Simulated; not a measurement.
# Bands by layer and vacuum level of bilayer H-MoTe2

Aim: the bands that angle-resolved photoemission would see on bilayer H-MoTe2, and the vacuum level.

What experiments report for this system:
- Band energy, valence band top at K minus valence band top at Gamma, bilayer: 0 eV (ARPES (45 eV synchrotron); exfoliated bilayer, measured at 30-40 K; K and Gamma tops degenerate only within experimental resolution; printed as 0 without uncertainty). “Direct Measurement of the Electronic Structure and band gap nature of atomic-layer-thick 2H-MoTe2”, 2020, arxiv:2001.05894.
- Band energy, P1 minus P2 PL peak separation (P1 tentatively interlayer exciton from upper conduction band CB2 at K; compared with splitting of two lowest conduction bands at K): 33.9 meV (photoluminescence, multi-Voigt fit; exfoliated bilayer on PDMS, no applied strain; 300 K; Tentative interlayer exciton assignment; separation of overlapping fitted exciton peaks, not a direct conduction-band splitting; P1 seen only at room temperature). “Strain Induced Indirect-to-Direct Bandgap Transition, Photoluminescence Enhancement, and Linewidth Reduction in Bilayer MoTe2”, 2022, arxiv:2209.11835.
- Spin–orbit splitting, valence band splitting at K, bilayer (SOC plus interlayer coupling): 225 meV (ARPES (45 eV synchrotron), Gaussian fit of EDC; exfoliated bilayer, measured at 30-40 K; splitting combines spin-orbit and interlayer coupling; measured at a different photon energy from the monolayer). “Direct Measurement of the Electronic Structure and band gap nature of atomic-layer-thick 2H-MoTe2”, 2020, arxiv:2001.05894.

Method: DFT, PBEsol, plane-wave PAW, default files, scalar-relativistic, in the first sound run; inputs show where later runs differ.

## Step 1: The structure

Symmetry: P6_3/mmc, No. 194, hexagonal system. The conventional cell has a = 3.518 Å, b = 3.518 Å, c = 13.974 Å, α = 90.00°, β = 90.00°, γ = 120.00°. Nearest to Te lie 3 Mo at 2.72 Å. Nearest to Mo lie 6 Te at 2.72 Å. Farther neighbours and most contacts between anions are not listed.

## Step 2: The crystal that the slab is cut from

The crystal itself, as given and without relaxation, is the reference for what the surface changes.

input.yaml

```yaml
crystal:
  lattice:
    - [3.5182, 0.0, 0.0]
    - [-1.7591, 3.0468505756, 0.0]
    - [0.0, 0.0, 13.9736]
  atoms:
    - { symbol: Te, position: [0.6666666667, 0.3333333333, 0.379] }
    - { symbol: Te, position: [0.3333333333, 0.6666666667, 0.879] }
    - { symbol: Te, position: [0.6666666667, 0.3333333333, 0.121] }
    - { symbol: Te, position: [0.3333333333, 0.6666666667, 0.621] }
    - { symbol: Mo, position: [0.6666666667, 0.3333333333, 0.75] }
    - { symbol: Mo, position: [0.3333333333, 0.6666666667, 0.25] }
kpoints:
  mp_grid: { grid: [12, 12, 2] }
scf:
  occupations: { method: fermi_dirac, width: 0.02 }
  n_extra_bands: 12
hamiltonian:
  xc: pbesol
  pseudopotentials: { kind: paw }
output:
  forces: true
  stress: true
  efg: { contact_densities: true }
  dos:
    projected: true
    de: 0.05
    e_range: [-30, 12]
    nscf_kmesh: { grid: [12, 12, 4] }
```

On the command line:

```console
dft run input.yaml --threads 4 --pin off --max-ram 10240MiB --backend cpu --events-out ev --progress --plain --runs-dir out
```

Numbers of over 12 decimals in the logs are rounded to 6 here.

The log of the run:

```text
scf.n_extra_bands = 12 over 46 filled bands (N_el = 92.0): the run solves 58 bands
Mo, Te: output.efg is read without spin–orbit coupling, which moves field gradients at and beside such atoms by some per cent and up to a factor of two; PAW files take it under magnetization.noncollinear and magnetization.spin_orbit
Engine: dft, x86_64-unknown-linux-gnu
Pseudopotentials: kind: paw
Pseudopotential: Te, paw, valence charge 16, recommended cutoff 420 eV (normal), Te.paw
Pseudopotential: Mo, paw, valence charge 14, recommended cutoff 420 eV (normal), Mo.paw
Functional definition: PBEsol
  exchange = pbesol_x
  correlation = pbesol_c
Crystal: 6 atoms, lattice volume = 149.789 Å³
Basis set: ecut = 420 eV, 2909 PW (Γ), exchange–correlation on 48×48×192 points (8 copies of the dense FFT grid, shifted against one another)
Bands: 58, of which v1, the nominal top of the filled ones, is band 46 counted from 1 (45 counted from 0)
Symmetry: 24 space group operations
Space group: P63/mmc (ITA 194), of the structure as read, at distance tolerance 5.3e-5 Å
k-points: 38 of 288
Non-local potential: Te, projectors of the file, l = 0: 2, l = 1: 2, l = 2: 2, l = 3: 2
Non-local potential: Mo, projectors of the file, l = 0: 3, l = 1: 2, l = 2: 2, l = 3: 1
PAW form: soft (Blöchl's): semilocal exchange-correlation on the pseudo side does not see the compensation charge
PAW frozen core: Te, regenerated for the run's functional, and the local potential with it (the file was generated under x = pbe(κ = 0.804, μ = 0.219515), c = pbe(β = 0.066725))
PAW frozen core: Mo, regenerated for the run's functional, and the local potential with it (the file was generated under x = pbe(κ = 0.804, μ = 0.219515), c = pbe(β = 0.066725))
PAW one-centre angular grid: Te, 590 points (default); XC on 64 Gauss nodes
PAW one-centre angular grid: Mo, 590 points (default); XC on 64 Gauss nodes
Initial density: superposition of atomic densities (neutral atoms: chi_scale 0, normalization atom), corrected by the library's trained network
Initial wavefunctions: pseudopotential atomic-orbital guess
Functional: x = pbesol(κ = 0.804, μ = 0.123457), c = pbesol(β = 0.046)
SCF iter   1: F=—  HF=-37402.707158 eV  |F-HF|=—  |Δ(HF+E_count)|=         —  Δρ=5.54e-3  dr2=4.11e-2  ethr=1.77e-3  ⟨swp⟩=7.4  Hψ=8680  notcnv=0  defer=2
preconditioner: auto → Resta (q_TF=auto, 2.515 Å⁻¹)  ε∞=6.0  [insulator: Δε(μ)=0.739 eV  Ē_g=8.130 eV  σ=0.020 eV  W_gap=1.00  n_scr=52 (ndim 8)  ℏωp=18.2 eV  f_vac=0.021  D(μ)=0.00/eV (n_scr^D=0)  ε∞_Penn≈6.0]
SCF iter   2: F=—  HF=-37402.707955 eV  |F-HF|=—  |Δ(HF+E_count)|=   7.97e-4  Δρ=2.99e-3  dr2=1.41e-2  ethr=4.47e-5  ⟨swp⟩=2.9  Hψ=3622  notcnv=0  defer=180
SCF iter   3: F=—  HF=-37402.708000 eV  |F-HF|=—  |Δ(HF+E_count)|=   4.50e-5  Δρ=1.80e-3  dr2=2.23e-3  ethr=1.54e-5  ⟨swp⟩=2.0  Hψ=2550  notcnv=0  defer=180
SCF iter   4: F=—  HF=-37402.708942 eV  |F-HF|=—  |Δ(HF+E_count)|=   9.42e-4  Δρ=6.21e-4  dr2=2.95e-4  ethr=2.42e-6  ⟨swp⟩=2.0  Hψ=2311  notcnv=0  defer=180
SCF iter   5: F=—  HF=-37402.709123 eV  |F-HF|=—  |Δ(HF+E_count)|=   1.81e-4  Δρ=1.08e-4  dr2=2.65e-5  ethr=3.21e-7  ⟨swp⟩=2.0  Hψ=2630  notcnv=0  defer=180
SCF iter   6: F=—  HF=-37402.709159 eV  |F-HF|=—  |Δ(HF+E_count)|=   3.56e-5  Δρ=1.91e-5  dr2=8.27e-7  ethr=2.88e-8  ⟨swp⟩=2.0  Hψ=2661  notcnv=0  defer=180
SCF iter   7: F=-37402.709159 eV  HF=-37402.709159 eV  |F-HF|=1.09e-10  |Δ(HF+E_count)|=   5.52e-7  Δρ=5.50e-6  dr2=6.14e-8  ethr=1.09e-10  ⟨swp⟩=11.2  Hψ=9706  notcnv=0
SCF 1 converged in 7 iterations: F = -37402.709159 eV  dr2 = 6.14e-8
  greatest PAW one-centre occupation: 0.999 electrons in one spin orbital (limit 2), on the Mo atom at site 5 (counted from 0), in its partial waves of l = 0
NSCF: frozen V_eff on 57 k-points
SCF converged after 7 iterations
Free energy (F): -37402.709159 eV
Harris-Foulkes:  -37402.709159 eV  (|F-HF|=1.09e-10)
Internal energy: -37402.709159 eV  (E = F + TS)
E sigma→0 (E₀):  -37402.709159 eV
Fermi energy:    12.677176 eV
--- Per-component energies (eV) ---
  E_band       = -1153.625656
  E_kinetic    = 1610.298356
  E_local      = -7406.083385  (includes V_loc(G=0)·N_el)
  E_nonlocal   = -939.294878
  E_hartree    = 4135.933699
  E_xc         = -860.270074
  E_vxc        = -876.312954  (∫ρ·V_xc dr)
  E_paw        = -24628.588512  (= ΣΔE_a)
  E_vpaw       = -1814.095872  (= ΣTr[D̂ρ^β])
  E_aug_tail   = -0.000611  (compensation charges beyond the density's cutoff)
  E_ewald      = -9316.621616
  E_core_change = 1.917859  (= ΣΔE_core)
  E_smearing   = -0.000000  (= −TS)
  E_closure    = -0.000000  (closes the sum)
  Σ components = -37402.709159   (vs F -37402.709159, Δ=0.00e0)
--- Forces (eV/Å), atoms counted from 1 ---
  atom   1  Te     0.00000000    -0.00000000    -0.09024057
  atom   2  Te    -0.00000000     0.00000000    -0.09024057
  atom   3  Te    -0.00000000    -0.00000000     0.09024057
  atom   4  Te     0.00000000     0.00000000     0.09024057
  atom   5  Mo    -0.00000000    -0.00000000     0.00000000
  atom   6  Mo     0.00000000     0.00000000     0.00000000
  max |Σ_I F_I| component: 4.63e-18 eV/Å
--- Stress (GPa, compression-positive) ---
       -1.312074       0.000000       0.000000
        0.000000      -1.312074       0.000000
        0.000000       0.000000      -0.688068
  P = ⅓ Tr σ = -1.1041 GPa (-11.041 kbar)
--- PAW observables at the nuclei: V_zz in 10²¹ V/m², potentials from the cell's mean, atoms counted from 1 ---
  atom   1  Te V_zz =   -18.340070   η = 0.0000   by run symmetry: allowed
            electrostatic potential = -8651.624163 V   contact ρ = 1466660.053323 e/Å³
  atom   2  Te V_zz =   -18.340070   η = 0.0000   by run symmetry: allowed
            electrostatic potential = -8651.624163 V   contact ρ = 1466660.053323 e/Å³
  atom   3  Te V_zz =   -18.340070   η = 0.0000   by run symmetry: allowed
            electrostatic potential = -8651.624163 V   contact ρ = 1466660.053323 e/Å³
  atom   4  Te V_zz =   -18.340070   η = 0.0000   by run symmetry: allowed
            electrostatic potential = -8651.624163 V   contact ρ = 1466660.053323 e/Å³
  atom   5  Mo V_zz =    -6.729787   η = 0.0000   by run symmetry: allowed
            electrostatic potential = -6354.151712 V   contact ρ = 594293.245971 e/Å³
  atom   6  Mo V_zz =    -6.729787   η = 0.0000   by run symmetry: allowed
            electrostatic potential = -6354.151712 V   contact ρ = 594293.245971 e/Å³
--- Band table (eV; the first three rows and the last of 38) ---
  k-point 0: bands = [... 42 lower, 11.3157, 11.3157, 12.0139, 12.3317, 15.2348, 15.2348, 15.3670, 15.3670, ... 8 higher]
  k-point 1: bands = [... 42 lower, 11.2981, 11.2981, 12.2516, 12.2516, 15.2723, 15.2723, 15.2723, 15.2723, ... 8 higher]
  k-point 2: bands = [... 42 lower, 11.2921, 11.2926, 12.2061, 12.2307, 14.8684, 14.9751, 15.0150, 15.1395, ... 8 higher]
  k-point 37: bands = [... 42 lower, 10.3427, 10.3427, 12.1076, 12.1076, 13.3011, 13.3011, 13.9386, 13.9386, ... 8 higher]
```

Wall time 12 s (4 threads of Intel Xeon at 2.70GHz, shared host); peak memory 0.74 GiB.

Numbers from this step:

```
free energy                                    : -37402.7092 eV
Fermi energy                                   : 12.68 eV
symmetry operations                            : 24
pressure                                       : -1.104 GPa
gap on the k-mesh                              : 0.7370 eV
zero of energy                                 : valence-band maximum
share of occupied states in no projected shell : 0.011 of the occupied states in the window
```

Recipe: projected DOS times atomic cross section and asymmetry factor (linear light, 30° from the polarisation), occupied states only, Fermi edge at 300 K, a Lorentzian width of 0.1 eV growing by 0.05 eV per eV of binding energy, and a resolution of 0.45 eV. Curves are cut 10 eV under the photon energy, above any shell that the free atom's threshold puts out of reach, or at the lower edge of the window: 11.2 eV at 21.2 eV, 14.5 eV at 60 eV, 14.5 eV at 250 eV, 14.5 eV at 1486.7 eV and 14.5 eV at 5414.7 eV. Matrix elements of the solid and inelastic losses aren't modelled, nor non-dipole terms, which matter above 3 keV.

How the area divides among the shells (%):

```
shell  21.2 eV  60 eV  250 eV  1486.7 eV  5414.7 eV
Te 5s      0.2   13.0    19.4       26.3       45.0
Te 5p     42.1   13.0    19.0       40.5       46.1
Mo 5s      0.0    0.8     0.9        1.1        1.7
Mo 4d     57.6   72.6    60.5       31.8        7.0
```

Cross sections used, in Mb an electron:

```
shell  21.2 eV  60 eV  250 eV  1486.7 eV  5414.7 eV
Te 5s    0.034  0.061   0.014     8.4e-4     7.4e-5
Te 5p      1.4  0.050  0.0081     6.2e-4     3.9e-5
Mo 5s    0.022  0.023  0.0041     2.2e-4     1.8e-5
Mo 4d      5.0   0.24   0.040     8.4e-4     1.1e-5
```

## Step 3: Relaxation

System of this step: Te2Mo. The cell holds 6 atoms: 4 Te and 2 Mo. Cell: a = 3.518 Å, b = 3.518 Å, c = 25.592 Å, α = 90.0°, β = 90.0°, γ = 120.0°. It derives from Te2Mo. How the cell was made: sheets cut from a layered crystal; 2 sheets. Regions: L1, 1 atom (1 Te); L2, 1 atom (1 Mo); L3, 1 atom (1 Te); rest, 3 atoms (2 Te and 1 Mo). Vacuum lies along c.

Levels and vacuum steps follow bond lengths, so the atoms are relaxed first. A dispersion term is on, which sets the spacing of the sheets.

input.yaml

```yaml
crystal:
  lattice:
    - [3.5182, 0.0, 0.0]
    - [-1.7591, 3.046850576, 0.0]
    - [0.0, 0.0, 25.5919888]
  atoms:
    - { symbol: Te, position: [0.333333333, 0.666666667, 0.70693954] }
    - { symbol: Mo, position: [0.666666667, 0.333333333, 0.636503655] }
    - { symbol: Te, position: [0.333333333, 0.666666667, 0.566067769] }
    - { symbol: Te, position: [0.666666667, 0.333333333, 0.433932231] }
    - { symbol: Mo, position: [0.333333333, 0.666666667, 0.363496345] }
    - { symbol: Te, position: [0.666666667, 0.333333333, 0.29306046] }
kpoints:
  mp_grid: { grid: [6, 6, 1] }
scf:
  occupations: { method: fermi_dirac, width: 0.02 }
  n_extra_bands: 8
hamiltonian:
  xc: pbesol
  pseudopotentials: { kind: paw }
  dispersion: d3bj
output:
  forces: true
  write_potential: true
  volumetric_format: []
relax:
  f_tol: 0.03
  max_steps: 45
```

The log of the run:

```text
[...]
Crystal: 6 atoms, lattice volume = 274.332 Å³
Basis set: ecut = 420 eV, 5347 PW (Γ), exchange–correlation on 48×48×360 points (8 copies of the dense FFT grid, shifted against one another)
Bands: 54, of which v1, the nominal top of the filled ones, is band 46 counted from 1 (45 counted from 0)
Symmetry: 12 space group operations
[...]
k-points: 7 of 36
[...]
SCF iter   1: F=—  HF=-37405.190195 eV  |F-HF|=—  |Δ(HF+E_count)|=         —  Δρ=4.19e-3  dr2=9.84e-2  ethr=1.77e-3  ⟨swp⟩=12.3  Hψ=1690  notcnv=0
[...]
SCF iter   6: F=-37405.187858 eV  HF=-37405.187854 eV  |F-HF|=3.40e-6  |Δ(HF+E_count)|=   3.44e-5  Δρ=5.28e-5  dr2=1.88e-5  ethr=2.45e-8  ⟨swp⟩=10.9  Hψ=3311  notcnv=0
SCF 1 converged in 6 iterations: F = -37405.187858 eV  dr2 = 1.88e-5
[...]
relax step   1: F+E_penalty+E_count = -37405.18785763 eV  Δ(F+E_penalty+E_count) = +0.000e0 eV  max|allowed force component| = 2.466e-1 eV/Å  Δτ_max = 0.0000 Å  (6 SCF iters, dr2 threshold 2.25e-5 eV, accepted)
[...]
iter 1 solved again at ethr=2.65e-4 eV; its pass at ethr=3.10e-3 eV (dr2=2.43e-1 eV) is discarded
[...]
SCF iter   8: F=-37405.230500 eV  HF=-37405.230500 eV  |F-HF|=7.64e-8  |Δ(HF+E_count)|=   1.65e-6  Δρ=7.56e-6  dr2=8.00e-7  ethr=4.13e-9  ⟨swp⟩=11.7  Hψ=2957  notcnv=0
SCF 2 converged in 8 iterations: F = -37405.230500 eV  dr2 = 8.00e-7
relax step   2: F+E_penalty+E_count = -37405.23050039 eV  Δ(F+E_penalty+E_count) = -4.264e-2 eV  max|allowed force component| = 3.383e-1 eV/Å  Δτ_max = 0.1901 Å  (8 SCF iters, dr2 threshold 3.80e-6 eV, accepted)
[...]
SCF iter   7: F=-37405.192746 eV  HF=-37405.192748 eV  |F-HF|=1.77e-6  |Δ(HF+E_count)|=   1.03e-5  Δρ=2.33e-5  dr2=2.88e-6  ethr=7.77e-9  ⟨swp⟩=10.3  Hψ=3139  notcnv=0
SCF 3 converged in 7 iterations: F = -37405.192746 eV  dr2 = 2.88e-6
relax step   3: F+E_penalty+E_count = -37405.19274640 eV  Δ(F+E_penalty+E_count) = +3.775e-2 eV  max|allowed force component| = 4.881e-1 eV/Å  Δτ_max = 0.1950 Å  (7 SCF iters, dr2 threshold 7.15e-6 eV, rejected (line search))
SCF iter   1: F=—  HF=-37405.297890 eV  |F-HF|=—  |Δ(HF+E_count)|=         —  Δρ=9.07e-3  dr2=1.95e-1  ethr=2.25e-3  ⟨swp⟩=5.7  Hψ=959  notcnv=0
[...]
SCF iter   9: F=-37405.247083 eV  HF=-37405.247083 eV  |F-HF|=6.55e-10  |Δ(HF+E_count)|=   1.85e-7  Δρ=2.47e-6  dr2=4.70e-8  ethr=1.09e-10  ⟨swp⟩=9.3  Hψ=2729  notcnv=0
SCF 4 converged in 9 iterations: F = -37405.247083 eV  dr2 = 4.70e-8
relax step   4: F+E_penalty+E_count = -37405.24708325 eV  Δ(F+E_penalty+E_count) = -1.658e-2 eV  max|allowed force component| = 1.485e-2 eV/Å  Δτ_max = 0.0509 Å  (9 SCF iters, accepted)
NSCF: frozen V_eff on 7 k-points
the band table was solved once a step of the walk had ended and its energy, with any forces and stress, was formed, with the checks that follow a solve (1834 applications of the Hamiltonian). They found nothing against the state; the energy, forces and stress were not computed again (output.eigenvalues in the input reference)
WARN: The output density's exchange-correlation potential varies sharply where the density is thin. Do not read a vacuum level from v_tot or v_xc, or from such a field of the output density. On a cell that repeats whose density bears no net charge and no dipole along the vacuum's axis use v_es (v_loc + v_h of the components); under efield.dipole_correction with no amplitude use v_es + v_field, which holds any externa [...]
SCF converged after 9 iterations
Free energy (F): -37405.247083 eV
[...]
Internal energy: -37405.247083 eV  (E = F + TS)
E sigma→0 (E₀):  -37405.247083 eV
Entropy (-TS):   -0.000000 eV (-0.000 meV/atom)
Fermi energy:    5.172581 eV
[...]
--- Forces (eV/Å), atoms counted from 1 ---
  atom   1  Te    -0.00000000    -0.00000000    -0.01047488
  atom   2  Mo     0.00000000     0.00000000    -0.01484634
  atom   3  Te     0.00000000    -0.00000000     0.00341757
  atom   4  Te     0.00000000     0.00000000    -0.00341757
  atom   5  Mo     0.00000000    -0.00000000     0.01484634
  atom   6  Te    -0.00000000     0.00000000     0.01047488
  max |Σ_I F_I| component: 4.63e-18 eV/Å
--- Band table (eV; the first three rows and the last of 7) ---
  k-point 0: bands = [... 42 lower, 3.5094, 3.5094, 3.7875, 4.8856, 7.4184, 7.4184, 7.5929, 7.5929, ... 4 higher]
  k-point 1: bands = [... 42 lower, 3.3899, 3.7162, 3.7766, 4.2905, 6.4528, 6.5623, 6.6700, 6.9175, ... 4 higher]
  k-point 2: bands = [... 42 lower, 3.3369, 3.4906, 3.6161, 3.7528, 5.8141, 6.0574, 6.1504, 6.2776, ... 4 higher]
  k-point 6: bands = [... 42 lower, 2.7234, 2.7234, 4.2426, 4.4455, 5.5054, 5.5054, 5.8990, 6.6333, ... 4 higher]
--- Relaxed structure (4 steps of the walk, 3 accepted, 0 SCFs on fresh bases) ---
  F+E_penalty+E_count = -37405.24708325 eV   max|allowed force component| = 1.485e-2 eV/Å
  atoms:
    - { symbol: Te, position: [0.333333, 0.666667, 0.698990] }
    - { symbol: Mo, position: [0.666667, 0.333333, 0.629265] }
    - { symbol: Te, position: [0.333333, 0.666667, 0.559354] }
    - { symbol: Te, position: [0.666667, 0.333333, 0.440646] }
    - { symbol: Mo, position: [0.333333, 0.666667, 0.370735] }
    - { symbol: Te, position: [0.666667, 0.333333, 0.301010] }
```

Wall time 13 s (4 threads); peak memory 0.74 GiB; 29 s of CPU time.

The steps of the relaxation:

```
step  energy less that of the first step (eV)  largest force component (eV/Å)
   1                                   0.0000                          0.2466
   2                                  -0.0426                          0.3383
   3                                  -0.0049                          0.4881
   4                                  -0.0592                          0.0148
```

Relaxation step 3 was tried and not accepted.

The run keeps the 12 symmetry operations that it works with, so distortions that break them were not tested.

The atoms that moved most (Å):

```
atom     dx     dy      dz  length
 Te6  0.000  0.000   0.203   0.203
 Te1  0.000  0.000  -0.203   0.203
 Mo2  0.000  0.000  -0.185   0.185
 Mo5  0.000  0.000   0.185   0.185
 Te4  0.000  0.000   0.172   0.172
 Te3  0.000  0.000  -0.172   0.172
```

Final coordinates:

```xyz
6
Lattice="3.5182 0.0000 0.0000 -1.7591 3.0469 0.0000 0.0000 0.0000 25.5920" Properties=species:S:1:pos:R:3
Te    0.0000    2.0312   17.8885
Mo    1.7591    1.0156   16.1041
Te    0.0000    2.0312   14.3150
Te    1.7591    1.0156   11.2770
Mo    0.0000    2.0312    9.4878
Te    1.7591    1.0156    7.7035
```

A gap read on the k-mesh alone can miss the band edges.

This step gave:

```yaml
free_energy: -37405.2471 eV
fermi_energy: 5.173 eV
symmetry_operations: 12
gap_on_the_k_mesh: 0.6198 eV
ionisation_potential_upper_face: 4.472 eV
upper_vacuum_level_less_the_lowest_empty_level_kohn_sham_affinity: 3.852 eV
ionisation_potential_lower_face: 4.472 eV
```

The relaxation ends 9.9 meV an atom lower, with a largest force component of 0.015 eV/Å.

(Part 1 of 4 ends here.)

[Logs are printed without paths, hosts, clocks, repeated set-up lines and the standing remarks that a program may print on its own settings, such as how far it seeks lower states.]

[Hosts, paths, dates, database ids (printed as entryN), source tags and the programs' standing remarks are cut or masked in the printed files.]

[Maps of the electrostatic potential energy from the program leave out the sawtooth potential of an applied field or a dipole correction, so their vacuum need not be flat; work functions include it.]
